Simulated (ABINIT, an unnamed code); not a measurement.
# AlP (F-43m): zero-point renormalisation of the gap, part 2 of 2

Wanted: the electron-phonon correction to the gap of AlP (F-43m).

ABINIT 10.8.3; DFT LDA, scalar-relativistic, plane waves, PseudoDojo norm-conserving pseudopotentials.

So far. Step 10 (Modes with the sum rule): Before neutrality was imposed the Born charges missed it by 0.051 e, so ε₀, the LO modes and the intensities above are not converged in mesh or cutoff. Step 12 (Electron-phonon self-energy): At 0 K, on the mass shell, the valence top moves by +39 meV and the conduction bottom by -24 meV; Fan and Debye-Waller terms largely cancel. The relaxed cell has a = 5.427 Å (conventional setting).

The database entry behind the starting cell differs from later determinations by our own check (0.1 to 0.3 % short, probably kX units), so it need not match the best structure at ambient conditions.

### 13. Band edges against temperature

The sum is carried to a 6×6×6 mesh with interpolated potentials, at a broadening of 0.1 eV.

Input file zpr.abi:

```
# electron-phonon self-energy
optdriver 7
eph_task 4
getwfk_filepath "nscfo_WFK"
getddb_filepath "all_DDB"
getdvdb_filepath "all_DVDB"
getpot_filepath "gso_POT"
eph_stern 1
ddb_ngqpt 4 4 4
eph_ngqpt_fine 6 6 6
eph_intmeth 1
zcut 0.1 eV
tmesh 0.0 100.0 7
gw_qprange 0
symsigma 1
eph_np_pqbks 1 2 1 1 1
dipquad 0
quadquad 0
prtphdos 0
ph_nqpath 0

# basis, mesh and filling
ecut 18.0
ngkpt 12 12 12
nshiftk 1
shiftk 0.0 0.0 0.0
istwfk *1
occopt 1
nband 10
nstep 100
diemac 9.0
prtebands 0
prtgsr 0

# cell and atoms
acell 7.251466176 7.251466176 7.251466176
rprim 
    -0.7071067812 0.0 0.7071067812
    0.0 0.7071067812 0.7071067812
    -0.7071067812 0.7071067812 0.0
ntypat 2
znucl 13 15
natom 2
typat 1 2
xred 
    0.0 0.0 0.0
    0.25 0.25 0.25
pp_dirpath "./pseudo"
pseudos "Al.upf, P.upf"
```

Launch:

```sh
$ OMP_NUM_THREADS=1 mpirun -n 2 abinit zpr.abi > zpr.log
```

This step gave:

```
shift of the gap at 300 K : -111 meV
```

At zero temperature. Terms at the band edges:

```
             edge  k (fractions)  Kohn-Sham level (eV)  Fan (meV)  Debye-Waller (meV)  sum (meV)      Z
      valence top          0 0 0                 4.246       -156                 194         39   0.95
conduction bottom      0.5 0.5 0                 5.667        -94                  70        -24  0.995
```

At 0 K, on the mass shell, the valence top moves by +39 meV and the conduction bottom by -24 meV; Fan and Debye-Waller terms largely cancel.

### 14. Band edges against temperature

The sum is carried to a 12×12×12 mesh with interpolated potentials, at a broadening of 0.1 eV.

zpr.abi: that of step 13 with these lines changed.

```diff
@@ -9,3 +9,3 @@
 ddb_ngqpt 4 4 4
-eph_ngqpt_fine 6 6 6
+eph_ngqpt_fine 12 12 12
 eph_intmeth 1
```

Numbers from this step:

* zero-point shift of the gap: -66 meV
* shift of the gap at 300 K: -118 meV

At zero temperature. Terms at the band edges:

```
             edge  k (fractions)  Kohn-Sham level (eV)  Fan (meV)  Debye-Waller (meV)  sum (meV)      Z
      valence top          0 0 0                 4.246       -156                 197         40  0.946
conduction bottom      0.5 0.5 0                 5.667        -96                  71        -26  0.973
```

At 0 K, on the mass shell, the valence top moves by +40 meV and the conduction bottom by -26 meV; Fan and Debye-Waller terms largely cancel.

### 15. Electron-phonon self-energy

On the same mesh the broadening is made smaller; the limit of no broadening needs ever denser meshes.

zpr.abi: that of step 14 with these lines changed.

```diff
@@ -11,3 +11,3 @@
 eph_intmeth 1
-zcut 0.1 eV
+zcut 0.02 eV
 tmesh 0.0 100.0 7
```

This step gave:

```yaml
zero_point_shift_of_the_gap: -71 meV
shift_of_the_gap_at_300_k: -129 meV
```

At zero temperature. Terms at the band edges:

```
             edge  k (fractions)  Kohn-Sham level (eV)  Fan (meV)  Debye-Waller (meV)  sum (meV)      Z
      valence top          0 0 0                 4.246       -153                 197         44  0.894
conduction bottom      0.5 0.5 0                 5.667        -97                  71        -27  0.957
```

At 0 K, on the mass shell, the valence top moves by +44 meV and the conduction bottom by -27 meV; Fan and Debye-Waller terms largely cancel.

### 16. The sums compared

A converged shift doesn't depend on mesh or broadening.

On the mass shell; meshes finer than the solved one use interpolated potentials. Shifts by mesh:

```
q mesh of the sum  broadening (eV)  shift at 0 K (meV)  shift at 300 K (meV)
            4x4x4              0.1                 -63                  -105
            6x6x6              0.1                 -63                  -111
         12x12x12              0.1                 -66                  -118
         12x12x12             0.02                 -71                  -129
```

### 17. A second program

A second program on the same cell, potentials, cutoff and meshes tests the implementation of the phonon response, not its convergence. Its field response is summed in its own way.

This step: DFT LDA, scalar-relativistic, plane waves, PseudoDojo norm-conserving pseudopotentials (unnamed code).

Input file input.yaml:

```yaml
crystal:
  lattice:
    - [-2.7133883791, 0.0, 2.7133883791]
    - [0.0, 2.7133883791, 2.7133883791]
    - [-2.7133883791, 2.7133883791, 0.0]
  atoms:
    - { symbol: Al, position: [0.0, 0.0, 0.0] }
    - { symbol: P, position: [0.25, 0.25, 0.25] }
kpoints:
  mp_grid: { grid: [8, 8, 8] }
hamiltonian:
  xc: lda
  pseudopotentials: { kind: nc, accuracy: standard }
scf:
  occupations: { method: fixed }
output:
  eigenvalues: true
basis:
  ecutwfc: 489.805
phonons:
  method: dfpt
  dielectric: true
  rigid_motions: translations
  qmesh: [4, 4, 4]
  temperatures: { t_max: 1000, t_step: 50 }
  qpath:
    path:
      - [[0.0, 0.0, 0.0], [0.0, 0.5, 0.5], [0.0, 0.625, 0.375]]
      - [[-0.375, 0.375, 0.0], [0.0, 0.0, 0.0], [0.0, 0.5, 0.0], [-0.25, 0.5, 0.25], [0.0, 0.5, 0.5]]
    npoints: 10
```

Launch:

```sh
$ dft run input.yaml --threads 2 --pin off --max-ram 4096MiB --backend cpu --events-out ev --progress --plain --runs-dir out
```

The job ended after 2 min (2 threads; peak memory 0.74 GiB; 4 min of CPU time).

This step gave:

* sum-rule residual before enforcement: 4.90e-5 eV/Å²
* miss of the charge sum rule: 1.15e-4 e
* estimated error of the dielectric tensor: 0.02245
* estimated error of the Born charges: 0.007504 e
* mean frequency: 303.7 cm⁻¹
* Debye temperature (second moment): 615 K
* logarithmic mean frequency: 267.6 cm⁻¹
* mean high-frequency dielectric constant: 8.307
* largest Born charge in size (third of the trace): 2.203 e
* mean static dielectric constant: 10.44
* highest mode moved by the LO-TO term: 494.3 cm⁻¹
* zero-point energy per atom: 56.49 meV

Transverse modes. Infrared lines, with heights relative to the strongest:

```
position (cm⁻¹)  label  IR intensity ((D/Å)²/amu), degenerate modes summed, relative
            441     T2                                                           100
```

The log warns that the force constants on this k mesh are to be taken as unconverged.

### 18. Side by side: ABINIT PseudoDojo and the unnamed code, PseudoDojo

Numbers from this step:

| Property | Result |
| --- | --- |
| root-mean-square difference | 0 cm⁻¹ |
| largest difference | 0.01 cm⁻¹ |
| root-mean-square difference on the path | 0.1 cm⁻¹ |
| largest difference on the path | 0.7 cm⁻¹ |

The two runs side by side. Further quantities:

```
                                                                               quantity  ABINIT PseudoDojo  unnamed, PseudoDojo
                                                                                mean ε∞              8.559               8.307
largest Born charge in size (e; the first before, the second after the charge sum rule)              2.246               2.203
```

The interpolated bands of the two lie on top of each other.

At the solved wavevectors the largest difference (acoustic modes at Γ apart) is 0.002 % of the highest mode; ε∞ differs by 3.0 %.

### 19. Summary of results

```json
{
 "space group after relaxation": "F-43m",
 "volume per atom": "20.0 Å³",
 "highest optical zone-centre mode (no LO-TO term)": "441.0 cm⁻¹",
 "highest mode moved by the LO-TO term (probably not converged in the k mesh)": "493.6 cm⁻¹",
 "mean high-frequency dielectric constant (probably not converged in the k mesh)": "8.56",
 "largest Born charge in size (third of the trace) (probably not converged in the k mesh)": "2.25 e",
 "mean static dielectric constant (probably not converged in the k mesh)": "10.7",
 "q mesh": "4×4×4",
 "lowest mode on the q mesh (acoustic ones at the zone centre apart)": "84.2 cm⁻¹",
 "zero-point energy per atom": "56.5 meV",
 "heat capacity at 300 K": "20.5 J/(mol atoms K)",
 "vibrational entropy at 300 K": "21.1 J/(mol atoms K)",
 "Kohn-Sham gap on the mesh": "1.42 eV",
 "zero-point shift of the gap": "-71 meV",
 "shift of the gap at 300 K": "-129 meV",
 "imaginary modes on the q mesh": "none",
 "largest difference from the unnamed code, PseudoDojo": "0.01 cm⁻¹"
}
```

In words: Electron-phonon coupling alone, on the mass shell and without the expansion of the lattice, changes the 1.42 eV Kohn-Sham gap of AlP (F-43m) by -71 meV at 0 K and by -129 meV at 300 K, in the last sum; the other sums gave -63, -63 and -66 meV at 0 K. At the LDA level the optical modes of AlP (F-43m) at the zone centre (no LO-TO term) lie at 441 cm⁻¹. Along the directions run, the highest mode that the macroscopic field moves lies at 494 cm⁻¹. Lattice motion raises the mean dielectric constant from 8.559 to 10.72. The Born charges miss their sum rule by 0.051 e, a sign that the k mesh or the cutoff is short for the field response. ε∞, the Born charges and what follows from them are probably not converged in the k mesh. The Lyddane-Sachs-Teller relation holds: (ωLO/ωTO)² is 1.25 and ε₀/ε∞ is 1.25. ABINIT PseudoDojo and the unnamed code, PseudoDojo agree to 0.01 cm⁻¹ (0.002 % of the highest mode compared) on all solved modes but the acoustic ones at Γ, without the LO-TO term. These are harmonic frequencies at zero temperature: anharmonic shifts and linewidths and thermal expansion are left out. The unnamed code warns that the cutoff lies 25 % under the one recommended for these files; agreement at one cutoff is not convergence. The unnamed code's log warns that force constants on this k mesh are to be taken as unconverged, an error that the frequencies of both programs share.

[Host names and launcher messages were left out of these logs when they were recorded.]

[Logs are printed without paths, hosts, clocks, repeated set-up lines and the standing remarks that a program may print on its own settings, such as how far it seeks lower states.]

[Hosts, paths, dates, database ids (printed as entryN), source tags and the programs' standing remarks are cut or masked in the printed files.]
